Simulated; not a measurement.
# O_i (6-fold void) in SiO2 (P3_221), charge 0

Wanted: the geometry of O_i (6-fold void) at charge 0 in SiO2 (P3_221), and the states that it brings. We take a cell of 72 host atoms with 1 O put in.

Calculated with an electronic-structure code; plane-wave PAW DFT, PBEsol; relaxation and single points of a defect supercell.

**1. The structure**

The cell holds 73 atoms: 24 Si and 49 O. Cell: a = 9.896 Å, b = 9.896 Å, c = 10.882 Å, α = 90.0°, β = 90.0°, γ = 120.0°. It derives from SiO2 (space group P3_221). Nearest the centre at fractional (0.463, 0.173, 0.405): O73 at 0.00 Å, O9 at 2.18 Å, Si3 at 2.18 Å, O17 at 2.19 Å, O40 at 2.19 Å, O23 at 2.19 Å, O7 at 2.37 Å, O43 at 2.63 Å.

The host's dielectric constants go in as inputs: (2.49, 2.49, 2.52) for the electrons alone, (4.63, 4.63, 4.85) with the ions, from a response run on this crystal (DFPT, PBEsol) at that run's own cell.

The cell's shortest repeat is 9.9 Å.

The total moment is held at 2 μB.

**2. Relaxing the atoms, PBEsol**

Each atom starts 0.05 Å or so off its site in a random direction. Forces are taken at one point at (¼, ¼, ¼). The moment is locked at 2 μB to get this spin state; other moments, where tried, are runs of their own.

File q0_M2.relax/input.yaml:

```yaml
crystal:
  lattice:
    - [9.89647401, 0.0, 0.0]
    - [-4.94823701, 8.5705979, 0.0]
    - [0.0, 0.0, 10.88248217]
  atoms:
    - { symbol: Si, position: [0.0, 0.23513139, 0.16666667] }
    - { symbol: Si, position: [0.26486861, 0.26486861, 0.0] }
    - { symbol: Si, position: [0.23513139, 0.0, 0.33333333] }
    - { symbol: O, position: [0.07267881, 0.36643258, 0.27399048] }
    - { symbol: O, position: [0.29375378, 0.42732119, 0.44065715] }
    - { symbol: O, position: [0.13356742, 0.20624622, 0.10732382] }
    - { symbol: O, position: [0.20624622, 0.13356742, 0.39267618] }
    - { symbol: O, position: [0.42732119, 0.29375378, 0.05934285] }
    - { symbol: O, position: [0.36643258, 0.07267881, 0.22600952] }
    - { symbol: Si, position: [0.0, 0.23513139, 0.66666667] }
    - { symbol: Si, position: [0.26486861, 0.26486861, 0.5] }
    - { symbol: Si, position: [0.23513139, 0.0, 0.83333333] }
    - { symbol: O, position: [0.07267881, 0.36643258, 0.77399048] }
    - { symbol: O, position: [0.29375378, 0.42732119, 0.94065715] }
    - { symbol: O, position: [0.13356742, 0.20624622, 0.60732382] }
    - { symbol: O, position: [0.20624622, 0.13356742, 0.89267618] }
    - { symbol: O, position: [0.42732119, 0.29375378, 0.55934285] }
    - { symbol: O, position: [0.36643258, 0.07267881, 0.72600952] }
    - { symbol: Si, position: [0.0, 0.73513139, 0.16666667] }
    - { symbol: Si, position: [0.26486861, 0.76486861, 0.0] }
    - { symbol: Si, position: [0.23513139, 0.5, 0.33333333] }
    - { symbol: O, position: [0.07267881, 0.86643258, 0.27399048] }
    - { symbol: O, position: [0.29375378, 0.92732119, 0.44065715] }
    - { symbol: O, position: [0.13356742, 0.70624622, 0.10732382] }
    - { symbol: O, position: [0.20624622, 0.63356742, 0.39267618] }
    - { symbol: O, position: [0.42732119, 0.79375378, 0.05934285] }
    - { symbol: O, position: [0.36643258, 0.57267881, 0.22600952] }
    - { symbol: Si, position: [0.0, 0.73513139, 0.66666667] }
    - { symbol: Si, position: [0.26486861, 0.76486861, 0.5] }
    - { symbol: Si, position: [0.23513139, 0.5, 0.83333333] }
    - { symbol: O, position: [0.07267881, 0.86643258, 0.77399048] }
    - { symbol: O, position: [0.29375378, 0.92732119, 0.94065715] }
    - { symbol: O, position: [0.13356742, 0.70624622, 0.60732382] }
    - { symbol: O, position: [0.20624622, 0.63356742, 0.89267618] }
    - { symbol: O, position: [0.42732119, 0.79375378, 0.55934285] }
    - { symbol: O, position: [0.36643258, 0.57267881, 0.72600952] }
    - { symbol: Si, position: [0.5, 0.23513139, 0.16666667] }
    - { symbol: Si, position: [0.76486861, 0.26486861, 0.0] }
    - { symbol: Si, position: [0.73513139, 0.0, 0.33333333] }
    - { symbol: O, position: [0.57267881, 0.36643258, 0.27399048] }
    - { symbol: O, position: [0.79375378, 0.42732119, 0.44065715] }
    - { symbol: O, position: [0.63356742, 0.20624622, 0.10732382] }
    - { symbol: O, position: [0.70624622, 0.13356742, 0.39267618] }
    - { symbol: O, position: [0.92732119, 0.29375378, 0.05934285] }
    - { symbol: O, position: [0.86643258, 0.07267881, 0.22600952] }
    - { symbol: Si, position: [0.5, 0.23513139, 0.66666667] }
    - { symbol: Si, position: [0.76486861, 0.26486861, 0.5] }
    - { symbol: Si, position: [0.73513139, 0.0, 0.83333333] }
    - { symbol: O, position: [0.57267881, 0.36643258, 0.77399048] }
    - { symbol: O, position: [0.79375378, 0.42732119, 0.94065715] }
    - { symbol: O, position: [0.63356742, 0.20624622, 0.60732382] }
    - { symbol: O, position: [0.70624622, 0.13356742, 0.89267618] }
    - { symbol: O, position: [0.92732119, 0.29375378, 0.55934285] }
    - { symbol: O, position: [0.86643258, 0.07267881, 0.72600952] }
    - { symbol: Si, position: [0.5, 0.73513139, 0.16666667] }
    - { symbol: Si, position: [0.76486861, 0.76486861, 0.0] }
    - { symbol: Si, position: [0.73513139, 0.5, 0.33333333] }
    - { symbol: O, position: [0.57267881, 0.86643258, 0.27399048] }
    - { symbol: O, position: [0.79375378, 0.92732119, 0.44065715] }
    - { symbol: O, position: [0.63356742, 0.70624622, 0.10732382] }
    - { symbol: O, position: [0.70624622, 0.63356742, 0.39267618] }
    - { symbol: O, position: [0.92732119, 0.79375378, 0.05934285] }
    - { symbol: O, position: [0.86643258, 0.57267881, 0.22600952] }
    - { symbol: Si, position: [0.5, 0.73513139, 0.66666667] }
    - { symbol: Si, position: [0.76486861, 0.76486861, 0.5] }
    - { symbol: Si, position: [0.73513139, 0.5, 0.83333333] }
    - { symbol: O, position: [0.57267881, 0.86643258, 0.77399048] }
    - { symbol: O, position: [0.79375378, 0.92732119, 0.94065715] }
    - { symbol: O, position: [0.63356742, 0.70624622, 0.60732382] }
    - { symbol: O, position: [0.70624622, 0.63356742, 0.89267618] }
    - { symbol: O, position: [0.92732119, 0.79375378, 0.55934285] }
    - { symbol: O, position: [0.86643258, 0.57267881, 0.72600952] }
    - { symbol: O, position: [0.462931, 0.173328, 0.405135] }
  host:
    repeats: [2, 2, 2]
    atoms:
      - { symbol: Si, position: [0.0, 0.47026278, 0.33333333] }
      - { symbol: Si, position: [0.52973722, 0.52973722, 0.0] }
      # ... 7 more atoms of the perfect host
basis:
  ecutwfc: 420
  xc_grid: 2
hamiltonian:
  xc: pbesol
  pseudopotentials: { kind: paw, paw: { folder: soft_1 }, xc_functional: pbe }
kpoints:
  mp_grid: { grid: [1, 1, 1], shift: [0.25, 0.25, 0.25] }
magnetization:
  spin_polarized: true
  initial_magnetization: 2
  spin_locking: { lock_magnetization: hard }
scf:
  occupations: { method: fixed }
  max_iter: 100
output:
  forces: true
  charged_corrections:
    epsilon: [2.49, 2.49, 2.52]
    static_epsilon: [4.63, 4.63, 4.85]
    defect_position: [0.462931, 0.173328, 0.405135]
relax:
  f_tol: 0.02
  max_steps: 80
  random_displacement: { amplitude: 0.05, seed: 2746 }
checkpoint:
  write: "../q0_M2.relax.run"
  compress: false
  write_wavefunctions: true
  write_every: 100000
```

Started as:

```bash
$ dft run input.yaml --threads 4 --pin off --max-ram 7536MiB --backend cpu --events-out ev --progress --plain --runs-dir out
```

Numbers of over 12 decimals in the logs are rounded to 6 here.

Output:

```text
[... repeated set-up lines and file paths are left out, and long positions are rounded to six places ...]
Engine: dft, aarch64-unknown-linux-gnu
Pseudopotentials: kind: paw
Pseudopotential: Si, paw, valence charge 4, recommended cutoff 420 eV (normal), soft_1/Si.paw
Pseudopotential: O, paw, valence charge 6, recommended cutoff 420 eV (normal), soft_1/O.paw
Functional definition: PBEsol
  exchange = pbesol_x
  correlation = pbesol_c
Crystal: 73 atoms, lattice volume = 923.038 Å³
Basis set: ecut = 420 eV, 18049 PW (Γ), exchange–correlation on 144×144×150 points (8 copies of the dense FFT grid, shifted against one another)
Bands: 269, of which v1, the nominal top of the filled ones, is band 195 counted from 1 (194 counted from 0)
Symmetry: 1 space group operations
k-points: 1
Non-local potential: Si, projectors of the file, l = 0: 2, l = 1: 2, l = 2: 1
Non-local potential: O, projectors of the file, l = 0: 2, l = 1: 2, l = 2: 1
PAW form: soft (Blöchl's): semilocal exchange-correlation on the pseudo side does not see the compensation charge
PAW frozen core: Si, regenerated for the run's functional, and the local potential with it (the file was generated under x = pbe(κ = 0.804, μ = 0.219515), c = pbe(β = 0.066725))
PAW frozen core: O, regenerated for the run's functional, and the local potential with it (the file was generated under x = pbe(κ = 0.804, μ = 0.219515), c = pbe(β = 0.066725))
PAW one-centre angular grid: Si, 110 points (default); XC on 64 Gauss nodes
PAW one-centre angular grid: O, 110 points (default); XC on 64 Gauss nodes
Initial density: superposition of atomic densities (chi_scale 0.1, normalization cell, long waves kept (reshape's long-wave potential 0.19 eV rms))
Starting moments: Σ|m| = 2 μB on 73 of 73 sites
Initial wavefunctions: pseudopotential atomic-orbital guess
Functional: x = pbesol(κ = 0.804, μ = 0.123457), c = pbesol(β = 0.046)
SCF iter   1: F=—  HF=-42505.078010 eV  |F-HF|=—  |Δ(HF+E_count)|=         —  Δρ=6.80e-2 (↑6.23e-2 ↓6.80e-2)  dr2=1.30e2  dr2_m=3.08e0  M=2.000 μB ∫|m|=2.093 μB  β_m=0.30  ethr=3.10e-3  ⟨swp⟩=5.0  Hψ=1750  notcnv=0  defer=138
preconditioner: auto → Resta (q_TF=auto, 2.363 Å⁻¹)  ε∞=2.9  [insulator: Δε(μ)=0.640 eV  Ē_g=17.724 eV  n_scr=212 (ndim 8)  ℏωp=24.1 eV  f_vac=0.006  ε∞_Penn≈2.9]
spin=Collinear: Resta preconditioning applied to the charge; magnetization (m = ρ↑ − ρ↓) channel mixes plain (no charge-response kernel on spin).
SCF iter   2: F=—  HF=-42476.021633 eV  |F-HF|=—  |Δ(HF+E_count)|=    2.91e1  Δρ=3.25e-2 (↑3.09e-2 ↓3.25e-2)  dr2=2.82e1  dr2_m=1.47e0  M=2.000 μB ∫|m|=2.074 μB  β_m=0.42  ethr=3.10e-3  ⟨swp⟩=3.0  Hψ=955  notcnv=0  defer=143
SCF iter   3: F=—  HF=-42470.134936 eV  |F-HF|=—  |Δ(HF+E_count)|=    5.89e0  Δρ=1.41e-2 (↑1.34e-2 ↓1.41e-2)  dr2=2.81e0  dr2_m=3.16e-1  M=2.000 μB ∫|m|=2.072 μB  β_m=0.63  ethr=3.10e-3  ⟨swp⟩=2.0  Hψ=853  notcnv=0  defer=144
SCF iter   4: F=—  HF=-42470.244621 eV  |F-HF|=—  |Δ(HF+E_count)|=   1.10e-1  Δρ=5.22e-3 (↑4.31e-3 ↓5.22e-3)  dr2=6.65e-1  dr2_m=1.58e-2  M=2.000 μB ∫|m|=2.084 μB  β_m=0.54  ethr=7.21e-4  ⟨swp⟩=2.5  Hψ=781  notcnv=0  defer=143
SCF iter   5: F=—  HF=-42470.163593 eV  |F-HF|=—  |Δ(HF+E_count)|=   8.10e-2  Δρ=9.80e-4 (↑8.44e-4 ↓9.80e-4)  dr2=2.80e-2  dr2_m=1.08e-3  M=2.000 μB ∫|m|=2.088 μB  β_m=0.72  ethr=1.71e-4  ⟨swp⟩=3.0  Hψ=856  notcnv=0  defer=144
SCF iter   6: F=—  HF=-42470.196951 eV  |F-HF|=—  |Δ(HF+E_count)|=   3.34e-2  Δρ=4.80e-4 (↑4.10e-4 ↓4.80e-4)  dr2=5.06e-3  dr2_m=1.33e-4  M=2.000 μB ∫|m|=2.089 μB  β_m=0.79  ethr=7.18e-6  ⟨swp⟩=2.5  Hψ=706  notcnv=0  defer=144
SCF iter   7: F=—  HF=-42470.201676 eV  |F-HF|=—  |Δ(HF+E_count)|=   4.72e-3  Δρ=2.80e-4 (↑2.15e-4 ↓2.80e-4)  dr2=1.60e-3  dr2_m=4.65e-5  M=2.000 μB ∫|m|=2.089 μB  β_m=0.67  ethr=1.30e-6  ⟨swp⟩=2.5  Hψ=862  notcnv=0  defer=144
SCF iter   8: F=—  HF=-42470.201777 eV  |F-HF|=—  |Δ(HF+E_count)|=   1.01e-4  Δρ=6.63e-5 (↑4.46e-5 ↓6.63e-5)  dr2=8.44e-5  dr2_m=1.07e-5  M=2.000 μB ∫|m|=2.089 μB  β_m=0.83  ethr=4.11e-7  ⟨swp⟩=2.0  Hψ=861  notcnv=0  defer=144
SCF iter   9: F=—  HF=-42470.201919 eV  |F-HF|=—  |Δ(HF+E_count)|=   1.42e-4  Δρ=3.14e-5 (↑3.14e-5 ↓3.00e-5)  dr2=2.35e-5  dr2_m=1.41e-7  M=2.000 μB ∫|m|=2.089 μB  β_m=0.70  ethr=2.16e-8  ⟨swp⟩=2.5  Hψ=793  notcnv=0  defer=144
SCF iter  10: F=-42470.201920 eV  HF=-42470.201919 eV  |F-HF|=1.10e-6  |Δ(HF+E_count)|=   1.31e-7  Δρ=7.58e-6 (↑5.03e-6 ↓7.58e-6)  dr2=9.46e-7  dr2_m=7.05e-8  M=2.000 μB ∫|m|=2.089 μB  ethr=2.56e-9  ⟨swp⟩=4.0  Hψ=1612  notcnv=0
SCF 1 converged in 10 iterations: F = -42470.201920 eV  dr2 = 9.46e-7
  greatest PAW one-centre occupation: 0.898 electrons in one spin orbital (limit 2), on the O atom at site 72 (counted from 0), in its partial waves of l = 0
relax step   1: F+E_penalty+E_count = -42470.20192020 eV  Δ(F+E_penalty+E_count) = +0.000e0 eV  max|allowed force component| = 4.083e0 eV/Å  Δτ_max = 0.0000 Å  (10 SCF iters, dr2 threshold 1.00e-5 eV, accepted)
[... the SCF cycles and remarks between the steps are left out from here to the last step ...]
relax step   2: F+E_penalty+E_count = -42472.36286395 eV  Δ(F+E_penalty+E_count) = -2.161e0 eV  max|allowed force component| = 2.683e0 eV/Å  Δτ_max = 0.1639 Å  (7 SCF iters, dr2 threshold 1.00e-4 eV, accepted)
relax step   3: F+E_penalty+E_count = -42473.81862137 eV  Δ(F+E_penalty+E_count) = -1.456e0 eV  max|allowed force component| = 6.117e-1 eV/Å  Δτ_max = 0.2000 Å  (7 SCF iters, dr2 threshold 1.00e-4 eV, accepted)
relax step   4: F+E_penalty+E_count = -42473.90415444 eV  Δ(F+E_penalty+E_count) = -8.553e-2 eV  max|allowed force component| = 5.866e-1 eV/Å  Δτ_max = 0.1403 Å  (7 SCF iters, dr2 threshold 2.34e-5 eV, accepted)
relax step   5: F+E_penalty+E_count = -42473.92783300 eV  Δ(F+E_penalty+E_count) = -2.368e-2 eV  max|allowed force component| = 2.260e-1 eV/Å  Δτ_max = 0.0420 Å  (6 SCF iters, dr2 threshold 2.15e-5 eV, accepted)
relax step   6: F+E_penalty+E_count = -42473.92164834 eV  Δ(F+E_penalty+E_count) = +6.185e-3 eV  max|allowed force component| = 6.177e-1 eV/Å  Δτ_max = 0.1253 Å  (8 SCF iters, dr2 threshold 7.58e-6 eV, rejected (line search))
relax step   7: F+E_penalty+E_count = -42473.94961863 eV  Δ(F+E_penalty+E_count) = -2.179e-2 eV  max|allowed force component| = 1.208e-1 eV/Å  Δτ_max = 0.0618 Å  (9 SCF iters, accepted)
relax step   8: F+E_penalty+E_count = -42473.95297827 eV  Δ(F+E_penalty+E_count) = -3.360e-3 eV  max|allowed force component| = 3.840e-2 eV/Å  Δτ_max = 0.0267 Å  (7 SCF iters, dr2 threshold 2.17e-6 eV, accepted)
relax step   9: F+E_penalty+E_count = -42473.95355757 eV  Δ(F+E_penalty+E_count) = -5.793e-4 eV  max|allowed force component| = 4.369e-2 eV/Å  Δτ_max = 0.0309 Å  (9 SCF iters, accepted)
relax step  10: F+E_penalty+E_count = -42473.95381525 eV  Δ(F+E_penalty+E_count) = -2.577e-4 eV  max|allowed force component| = 4.640e-2 eV/Å  Δτ_max = 0.0197 Å  (8 SCF iters, accepted)
relax step  11: F+E_penalty+E_count = -42473.95395462 eV  Δ(F+E_penalty+E_count) = -1.394e-4 eV  max|allowed force component| = 3.807e-2 eV/Å  Δτ_max = 0.0093 Å  (6 SCF iters, dr2 threshold 2.15e-6 eV, accepted)
relax step  12: F+E_penalty+E_count = -42473.95420141 eV  Δ(F+E_penalty+E_count) = -2.468e-4 eV  max|allowed force component| = 1.633e-2 eV/Å  Δτ_max = 0.0061 Å  (6 SCF iters, dr2 threshold 9.75e-7 eV, accepted)
iter 1 solved again at ethr=3.24e-11 eV; its pass at ethr=3.10e-3 eV (dr2=1.26e-7 eV) is discarded
SCF iter   1: F=—  HF=-42473.954201 eV  |F-HF|=—  |Δ(HF+E_count)|=         —  Δρ=3.30e-6 (↑1.60e-6 ↓3.30e-6)  dr2=1.27e-7  dr2_m=2.56e-8  M=2.000 μB ∫|m|=2.111 μB  β_m=0.30  ethr=3.24e-11  ⟨swp⟩=1.0  Hψ=1224  notcnv=0  defer=138
iter 2 did not close the SCF: its close was put off for a magnetic moment that had not settled (scf_convergence_deferred on its scf_iter line)
SCF iter   2: F=-42473.954201 eV  HF=-42473.954201 eV  |F-HF|=1.59e-8  |Δ(HF+E_count)|=   1.07e-9  Δρ=1.86e-6 (↑1.10e-6 ↓1.86e-6)  dr2=3.45e-8  dr2_m=1.19e-8  M=2.000 μB ∫|m|=2.111 μB  β_m=0.44  ethr=2.56e-11  ⟨swp⟩=2.0  Hψ=1621  notcnv=0
SCF iter   3: F=-42473.954201 eV  HF=-42473.954201 eV  |F-HF|=6.26e-9  |Δ(HF+E_count)|=   1.62e-8  Δρ=1.04e-6 (↑5.70e-7 ↓1.04e-6)  dr2=1.17e-8  dr2_m=3.62e-9  M=2.000 μB ∫|m|=2.111 μB  ethr=8.84e-12  ⟨swp⟩=1.5  Hψ=1289  notcnv=0
SCF 13 converged in 3 iterations: F = -42473.954201 eV  dr2 = 1.17e-8
relax step  13: F+E_penalty+E_count = -42473.95420147 eV  Δ(F+E_penalty+E_count) = -6.214e-8 eV  max|allowed force component| = 1.626e-2 eV/Å  Δτ_max = 0.0000 Å  (3 SCF iters, accepted)
NSCF: frozen V_eff on 1 k-points
the band table was solved once a step of the walk had ended and its energy, with any forces and stress, was formed, with the checks that follow a solve (2937 applications of the Hamiltonian). They found nothing against the state; [...]
SCF converged after 3 iterations
Magnetization: 2.0000 μB (196.0000 up, 194.0000 down)
Absolute magnetization: 2.1118 μB (∫|ρ↑−ρ↓|, with the PAW one-centre terms)
Spin contamination: 0.0058 ħ² per cell (⟨S²⟩ above its minimum at these occupations)
Per-site moments (μB) at R_I (Å): [(1.0471732189112374e-6, 0.668379), (2.578957542508178e-6, 0.667024), (-0.00527192, 0.676979), [... 70 left out ...]
Free energy (F): -42473.954201 eV
Harris-Foulkes:  -42473.954201 eV  (|F-HF|=6.26e-9)
Internal energy: -42473.954201 eV  (E = F + TS)
E sigma→0 (E₀):  -42473.954201 eV
Fermi energy:    2.597878 (↑ 2.493557, ↓ 2.597878) eV
--- Per-component energies (eV) ---
  E_band       = -1723.002681
  E_kinetic    = 9455.795932
  E_local      = -23771.152283  (includes V_loc(G=0)·N_el)
  E_nonlocal   = 3113.510240
  E_hartree    = 8663.718269
  E_xc         = -4828.492559
  E_vxc        = -5621.514001  (∫ρ·V_xc dr)
  E_paw        = -19690.264032  (= ΣΔE_a)
  E_vpaw       = -2227.119839  (= ΣTr[D̂ρ^β])
  E_aug_tail   = 0.040719  (compensation charges beyond the density's cutoff)
  E_ewald      = -15419.597051
  E_core_change = 2.486565  (= ΣΔE_core)
  E_smearing   = -0.000000  (= −TS)
  E_closure    = 0.000000  (closes the sum)
  Σ components = -42473.954201   (vs F -42473.954201, Δ=0.00e0)
--- Forces (eV/Å), atoms counted from 1 ---
  atom   1  Si    -0.00032997     0.00158613     0.00580699
  atom   2  Si    -0.00075454     0.00165960    -0.00187399
  atom   3  Si    -0.00229725    -0.00825157     0.00413135
  [... 3 atoms left out ...]
  atom   7  O     -0.01373488     0.00626108     0.00453740
  [... 1 atom left out ...]
  atom   9  O      0.00810742     0.00636875    -0.01472493
  [... 7 atoms left out ...]
  atom  17  O     -0.00040964    -0.00331721     0.00087597
  [... 5 atoms left out ...]
  atom  23  O      0.00075599     0.00010062    -0.00106025
  [... 13 atoms left out ...]
  atom  37  Si    -0.00377094    -0.00366403    -0.00364506
  [... 2 atoms left out ...]
  atom  40  O     -0.00444734    -0.00309307    -0.00157172
  [... 2 atoms left out ...]
  atom  43  O      0.00398286    -0.01008471    -0.00617540
  [... 7 atoms left out ...]
  atom  51  O      0.00270862    -0.00208817    -0.00514111
  [... 21 atoms left out ...]
  atom  73  O      0.01204231     0.00440851     0.00830249
  max |Σ_I F_I| component: 8.76e-6 eV/Å
--- Band table (eV) ---
  k-point 0 ↑: bands = ["-16.9624", "-16.6890", "-16.6216", "-16.5893", [... 261 left out ...] "14.1279", "14.1826", "14.2178", "14.2433"]
  k-point 0 ↓: bands = ["-16.7785", "-16.6194", "-16.6025", "-16.5548", [... 261 left out ...] "14.1347", "14.1945", "14.2267", "14.2543"]
--- Relaxed structure (13 steps of the walk, 12 accepted, 0 SCFs on fresh bases) ---
  F+E_penalty+E_count = -42473.95420147 eV   max|allowed force component| = 1.626e-2 eV/Å
  atoms:
    - { symbol: Si, position: [0.004054, 0.230455, 0.165297] }
    - { symbol: Si, position: [0.267003, 0.264453, -0.005098] }
    - { symbol: Si, position: [0.249224, 0.018911, 0.339414] }
    [... 3 atoms left out ...]
    - { symbol: O, position: [0.190686, 0.134410, 0.396731] }
    [... 1 atom left out ...]
    - { symbol: O, position: [0.359848, 0.075890, 0.212279] }
    [... 7 atoms left out ...]
    - { symbol: O, position: [0.424864, 0.293808, 0.561676] }
    [... 5 atoms left out ...]
    - { symbol: O, position: [0.270339, 0.910192, 0.445416] }
    [... 13 atoms left out ...]
    - { symbol: Si, position: [0.503579, 0.238894, 0.158210] }
    [... 2 atoms left out ...]
    - { symbol: O, position: [0.576711, 0.375605, 0.261907] }
    [... 2 atoms left out ...]
    - { symbol: O, position: [0.719282, 0.134458, 0.394182] }
    [... 7 atoms left out ...]
    - { symbol: O, position: [0.636374, 0.208917, 0.608801] }
    [... 21 atoms left out ...]
    - { symbol: O, position: [0.450027, 0.144211, 0.402802] }
```

Wall time 5.1 min (4 threads of Arm Neoverse V1, shared host); peak memory 2.7 GiB.

Relaxation path:

```tsv
step	energy less that of the first step (eV)	largest force component (eV/Å)
1	0.0000	4.0827
2	-2.1609	2.6830
3	-3.6167	0.6117
4	-3.7022	0.5866
5	-3.7259	0.2260
6	-3.7197	0.6177
7	-3.7477	0.1208
8	-3.7511	0.0384
9	-3.7516	0.0437
10	-3.7519	0.0464
11	-3.7520	0.0381
12	-3.7523	0.0163
13	-3.7523	0.0163
```

Relaxation step 6 was tried and not accepted.

The atoms that moved most (Å, from the sites as typed, ahead of the random displacement, the mean shift of all atoms taken out):

```tsv
atom	dx	dy	dz	length
O73	0.010	-0.249	-0.026	0.251
O23	-0.154	-0.147	0.051	0.218
Si3	0.039	0.162	0.066	0.179
O9	-0.088	0.028	-0.150	0.176
O7	-0.165	0.007	0.044	0.171
O40	-0.012	0.079	-0.132	0.154
O22	0.036	0.139	0.004	0.144
O8	0.047	0.016	-0.128	0.137
```

The largest force component ends at 0.0163 eV/Å, within the tolerance of 0.02 eV/Å. The energy fell by 3.75 eV, counted from the randomly displaced start.

Neighbours of O73 at the end:

```tsv
atom	distance (Å)
Si3	1.870
O23	2.150
O9	2.225
O17	2.369
O40	2.509
O7	2.520
O43	2.716
O51	2.767
Si37	2.783
```

(Part 1 of 2 ends here.)

[Logs are printed without paths, hosts, clocks, repeated set-up lines and the standing remarks that a program may print on its own settings, such as how far it seeks lower states.]

[Hosts, paths, dates, database ids (printed as entryN), source tags and the programs' standing remarks are cut or masked in the printed files.]

[A defect's name tells the site on which it was built; relaxed atoms can leave that site.]

[For some hosts the program warned that the k-mesh of the response run may be too coarse for force constants and the static dielectric constant; such warnings are not shown here.]
